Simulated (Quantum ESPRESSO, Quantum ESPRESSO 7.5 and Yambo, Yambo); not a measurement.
# TlBr (Pm-3m): G0W0 with Yambo, start to end

Aim: the G0W0 gap of TlBr (Pm-3m) on PBE with spin-orbit coupling, step by step.

Calculated with Quantum ESPRESSO 7.5 and Yambo 5.3.0; PBE and many-body steps on it, plane waves.

Report form: the programs' logs are mostly left out.

### Step 1. The starting structure

Symmetry: Pm-3m, No. 221, cubic system. Conventional cell: a = 3.980 Å, b = 3.980 Å, c = 3.980 Å, α = 90.00°, β = 90.00°, γ = 90.00°. Tl has 8 Br at 3.45 Å nearest. Br has 8 Tl at 3.45 Å nearest. Farther neighbours and most contacts between anions are not listed.

The cell and positions come from the Crystallography Open Database and are kept as given unless a step says otherwise.

### Step 2. Ground state

This step: Quantum ESPRESSO 7.5; DFT, PBE with spin-orbit coupling, plane waves, norm-conserving pseudopotentials.

The ground-state density comes first.

Contents of pw.in:

```
&control
  calculation = 'scf'
  prefix = 'x'
  outdir = 'o'
  pseudo_dir = 'pseudo'
/
&system
  ibrav = 0
  nat = 2
  ntyp = 2
  ecutwfc = 54.0
  nbnd = 30
  force_symmorphic = .true.
  noncolin = .true.
  lspinorb = .true.
/
&electrons
  conv_thr = 1e-10
  electron_maxstep = 80
  mixing_beta = 0.5
/
ATOMIC_SPECIES
  Tl 204.38 Tl.upf
  Br 79.904 Br.upf
CELL_PARAMETERS angstrom
  3.9800000000 0.0000000000 0.0000000000
  0.0000000000 3.9800000000 0.0000000000
  0.0000000000 0.0000000000 3.9800000000
ATOMIC_POSITIONS crystal
  Tl 0.0000000000 0.0000000000 0.0000000000
  Br 0.5000000000 0.5000000000 0.5000000000
K_POINTS automatic
  6 6 6 0 0 0
```

On the command line:

```bash
> OMP_NUM_THREADS=1 mpirun -n 4 pw.x -nk 4 -in pw.in > pw.out
```

Elapsed: 15 s, on 4 MPI ranks of Arm Neoverse V1, shared host; peak memory 0.38 GiB.

Numbers from this step:

```
total energy               : -2080.4360 eV
gap                        : 1.251 eV
k of the valence top       : 0, 0, -0.5
k of the conduction bottom : -0.5, -0.5, -0.5
least direct gap           : 1.651 eV
```

The gap is indirect, with the least direct gap 0.40 eV higher.

### Step 3. Bands along the symmetry lines

Levels along a band path, at the cheap level, show where the edges lie and whether the meshes to come will hold them.

Contents of pw.in:

```
&control
  calculation = 'bands'
  prefix = 'x'
  outdir = 'o'
  pseudo_dir = 'pseudo'
/
&system
  ibrav = 0
  nat = 2
  ntyp = 2
  ecutwfc = 54.0
  nbnd = 32
  force_symmorphic = .true.
  noncolin = .true.
  lspinorb = .true.
/
&electrons
  conv_thr = 1e-9
  electron_maxstep = 80
  diago_full_acc = .true.
  diago_thr_init = 5e-6
/
ATOMIC_SPECIES
  Tl 204.38 Tl.upf
  Br 79.904 Br.upf
CELL_PARAMETERS angstrom
  3.9800000000 0.0000000000 0.0000000000
  0.0000000000 3.9800000000 0.0000000000
  0.0000000000 0.0000000000 3.9800000000
ATOMIC_POSITIONS crystal
  Tl 0.0000000000 0.0000000000 0.0000000000
  Br 0.5000000000 0.5000000000 0.5000000000
K_POINTS crystal
  50
  0.00000000 0.00000000 0.00000000 1
  0.00000000 0.06250000 0.00000000 1
  0.00000000 0.12500000 0.00000000 1
  0.00000000 0.18750000 0.00000000 1
  0.00000000 0.25000000 0.00000000 1
  0.00000000 0.31250000 0.00000000 1
  0.00000000 0.37500000 0.00000000 1
  0.00000000 0.43750000 0.00000000 1
  0.00000000 0.50000000 0.00000000 1
  0.06250000 0.50000000 0.00000000 1
  0.12500000 0.50000000 0.00000000 1
  0.18750000 0.50000000 0.00000000 1
  0.25000000 0.50000000 0.00000000 1
  0.31250000 0.50000000 0.00000000 1
  0.37500000 0.50000000 0.00000000 1
  0.43750000 0.50000000 0.00000000 1
  0.50000000 0.50000000 0.00000000 1
  0.43750000 0.43750000 0.00000000 1
  0.37500000 0.37500000 0.00000000 1
  0.31250000 0.31250000 0.00000000 1
  0.25000000 0.25000000 0.00000000 1
  0.18750000 0.18750000 0.00000000 1
  0.12500000 0.12500000 0.00000000 1
  0.06250000 0.06250000 0.00000000 1
  0.00000000 0.00000000 0.00000000 1
  0.06250000 0.06250000 0.06250000 1
  0.12500000 0.12500000 0.12500000 1
  0.18750000 0.18750000 0.18750000 1
  0.25000000 0.25000000 0.25000000 1
  0.31250000 0.31250000 0.31250000 1
  0.37500000 0.37500000 0.37500000 1
  0.43750000 0.43750000 0.43750000 1
  0.50000000 0.50000000 0.50000000 1
  0.43750000 0.50000000 0.43750000 1
  0.37500000 0.50000000 0.37500000 1
  0.31250000 0.50000000 0.31250000 1
  0.25000000 0.50000000 0.25000000 1
  0.18750000 0.50000000 0.18750000 1
  0.12500000 0.50000000 0.12500000 1
  0.06250000 0.50000000 0.06250000 1
  0.00000000 0.50000000 0.00000000 1
  0.50000000 0.50000000 0.50000000 1
  0.50000000 0.50000000 0.43750000 1
  0.50000000 0.50000000 0.37500000 1
  0.50000000 0.50000000 0.31250000 1
  0.50000000 0.50000000 0.25000000 1
  0.50000000 0.50000000 0.18750000 1
  0.50000000 0.50000000 0.12500000 1
  0.50000000 0.50000000 0.06250000 1
  0.50000000 0.50000000 0.00000000 1
```

It took 13 s on 4 MPI ranks; peak memory 0.27 GiB.

Numbers from this step:

```
gap                        : 1.251 eV
k of the valence top       : 0, 0.5, 0
k of the conduction bottom : 0.5, 0.5, 0.5
least direct gap           : 1.651 eV
```

The gap is 1.251 eV, as in the run before at this level.

The electronic bands at the labelled points (eV, zero at the top of the highest filled band):

```
    point  band 17  band 18  band 19  band 20  band 21  band 22  band 23  band 24
        Γ    -1.18    -1.18    -1.18    -1.18     5.64     5.64     6.99     6.99
  halfway    -0.95    -0.95    -0.86    -0.86     3.74     3.74     5.91     5.91
        X    -0.68    -0.68     0.00     0.00     1.65     1.65     5.15     5.15
  halfway    -1.21    -1.21    -0.77    -0.77     3.14     3.14     4.93     4.93
        M    -2.97    -2.97    -0.77    -0.77     4.20     4.20     5.11     5.11
  halfway    -0.99    -0.99    -0.38    -0.38     3.31     3.31     5.25     5.25
        Γ    -1.18    -1.18    -1.18    -1.18     5.64     5.64     6.99     6.99
  halfway    -1.75    -1.75    -0.61    -0.61     3.59     3.59     4.80     4.80
        R    -1.85    -1.85    -1.85    -1.85     1.25     1.25     2.44     2.44
  halfway    -1.55    -1.55    -1.34    -1.34     2.92     2.92     3.86     3.86
        X    -0.68    -0.68     0.00     0.00     1.65     1.65     5.15     5.15
jump to R    -1.85    -1.85    -1.85    -1.85     1.25     1.25     2.44     2.44
  halfway    -2.50    -2.50    -1.41    -1.41     2.71     2.71     3.67     3.67
        M    -2.97    -2.97    -0.77    -0.77     4.20     4.20     5.11     5.11
```

### Step 4. Empty states on the mesh, 4×4×4 mesh, 350 bands

The sums over transitions need many empty states on a uniform mesh; this step solves for them.

Contents of pw.in:

```
&control
  calculation = 'nscf'
  prefix = 'x'
  outdir = 'o'
  pseudo_dir = 'pseudo'
/
&system
  ibrav = 0
  nat = 2
  ntyp = 2
  ecutwfc = 54.0
  nbnd = 350
  force_symmorphic = .true.
  noncolin = .true.
  lspinorb = .true.
/
&electrons
  conv_thr = 1e-9
  electron_maxstep = 80
  diago_full_acc = .true.
  diago_thr_init = 5e-6
/
ATOMIC_SPECIES
  Tl 204.38 Tl.upf
  Br 79.904 Br.upf
CELL_PARAMETERS angstrom
  3.9800000000 0.0000000000 0.0000000000
  0.0000000000 3.9800000000 0.0000000000
  0.0000000000 0.0000000000 3.9800000000
ATOMIC_POSITIONS crystal
  Tl 0.0000000000 0.0000000000 0.0000000000
  Br 0.5000000000 0.5000000000 0.5000000000
K_POINTS automatic
  4 4 4 0 0 0
```

Wall time 93 s (4 MPI ranks); peak memory 0.91 GiB.

This step gave:

* gap: 1.251 eV
* k of the valence top: 0, 0, -0.5
* k of the conduction bottom: -0.5, -0.5, -0.5
* least direct gap: 1.651 eV
* k points computed: 10
* lowest point of the top converged band, above the valence top: 99.7240 eV

On this mesh the gap is 1.251 eV.

### Step 5. Conversion and set-up

This step: Yambo 5.3.0; conversion and set-up on PBE with spin-orbit coupling, plane waves, norm-conserving pseudopotentials.

The states are converted to the many-body program's format and the q mesh is built.

On the command line:

```bash
> (cd o/x.save; p2y > p2y.log; mv SAVE ../..); yambo > setup.log
```

### Step 6. Screening and self-energy, 4×4×4 mesh, 350 bands, screening to 142.9 eV

G0W0 replaces the xc potential by the self-energy, built once from these orbitals. Only a window of levels is corrected, while the sums run over the empty bands that the input names.

This step: G0W0 on PBE with spin-orbit coupling, plane waves, norm-conserving pseudopotentials.

Contents of gw4.in:

```
HF_and_locXC
gw0
dyson
ppa
em1d
rim_cut
RandQpts= 1000000
RandGvec= 1 RL
EXXRLvcs= 54 Ry
VXCRLvcs= 216 Ry
Chimod= "HARTREE"
% BndsRnXp
 1 | 350 |
%
NGsBlkXp= 10.5 Ry
% LongDrXp
 1 | 1 | 1 |
%
% GbndRnge
 1 | 350 |
%
DysSolver= "n"
ExtendOut
PPAPntXp= 27.21138 eV
% QPkrange
 3 | 3 | 17 | 24 |
 10 | 10 | 17 | 24 |
 1 | 1 | 17 | 24 |
%
```

On the command line:

```bash
> OMP_NUM_THREADS=1 mpirun -n 4 yambo -F gw4.in -J gw4 -C gw4 > gw4.log
```

Numbers from this step:

```
G0W0 gap on the points computed              : 2.204 eV
starting gap on the mesh                     : 1.251 eV
k of the valence top                         : 0, 0, -0.5
k of the conduction bottom                   : -0.5, -0.5, -0.5
least direct G0W0 gap on the computed points : 2.584 eV
Z at the valence top                         : 0.8026
Z at the conduction bottom                   : 0.8261
```

The gap on the mesh goes from 1.25 eV to 2.20 eV, a correction of +0.95 eV.

Limits: finite bands, cutoff and mesh; exchange with frozen shells missing; coarse k mesh. v1 is the top filled band, c1 the lowest empty one. The levels before and after the correction (eV, zero at the valence-band top of each column):

```
           conduction bottom  valence top
Kohn-Sham               1.25         0.00
     G0W0               2.20         0.00
```

```
                            level  energy (eV)
Kohn-Sham           (0 0 -0.5) v3       -0.683
Kohn-Sham        (0 0 -0.5) v2-v1        0.000
Kohn-Sham        (0 0 -0.5) c1-c2        1.651
Kohn-Sham           (0 0 -0.5) c3        5.149
Kohn-Sham  (-0.5 -0.5 -0.5) v3-v1       -1.848
Kohn-Sham  (-0.5 -0.5 -0.5) c1-c2        1.251
Kohn-Sham     (-0.5 -0.5 -0.5) c3        2.441
     G0W0           (0 0 -0.5) v3       -0.579
     G0W0        (0 0 -0.5) v2-v1        0.000
     G0W0        (0 0 -0.5) c1-c2        2.584
     G0W0           (0 0 -0.5) c3        6.267
     G0W0  (-0.5 -0.5 -0.5) v3-v1       -1.814
     G0W0  (-0.5 -0.5 -0.5) c1-c2        2.204
     G0W0     (-0.5 -0.5 -0.5) c3        3.297
```

### Step 7. Where the time went

Times are wall times on the hardware named with each run, good to a factor of about two.

```
                          step     time  memory (GiB)
                  ground state     15 s          0.38
bands along the symmetry lines     13 s          0.27
      empty states on the mesh     93 s          0.91
```

### Step 8. Outcome

```json
{"PBE gap": "1.25 eV, indirect", "G0W0 gap on the mesh": "2.20 eV", "GW settings": "4×4×4 mesh, 350 bands, screening to 142.9 eV, Godby-Needs plasmon pole", "known limits": "not at the basis limit; exchange with frozen shells missing; coarse k mesh"}
```

What this shows: G0W0 moves the gap on the mesh from 1.25 eV to 2.20 eV (+0.95 eV), with Z of 0.80 and 0.83 at the edges. Only 3 of the mesh's irreducible points were corrected, so a valley elsewhere could overtake. The dearest step here is «screening and self-energy». Bands and cutoff are finite, so the gap is not at the basis limit. The miss can reach some tenths of an eV and take either sign; the mesh is an error of its own. In the G0W0 run levels were corrected at 3 k points alone, so a gap called «on the mesh» is the least over those, and an edge elsewhere would be missed. The 4×4×4 mesh is coarse for this cell, which bears on the long-range parts of exchange and screening. The norm-conserving file of at least one element keeps a d shell over frozen s and p shells of the same row. Exchange with those shells is missing from the self-energy, an error of 0.3 to 0.9 eV in cases checked, whose sign depends on which edge lies on those atoms.

[Paths, hosts, dates, memory and timing lines, banners, echoed tables and standing remarks are left out of the program output.]

[Logs are printed without paths, hosts, clocks, repeated set-up lines and the standing remarks that a program may print on its own settings, such as how far it seeks lower states.]

[Runs of the session that timed out or met a known fault of the program may be left out.]

[Hosts, paths, dates, database ids (printed as entryN), source tags and the programs' standing remarks are cut or masked in the printed files.]
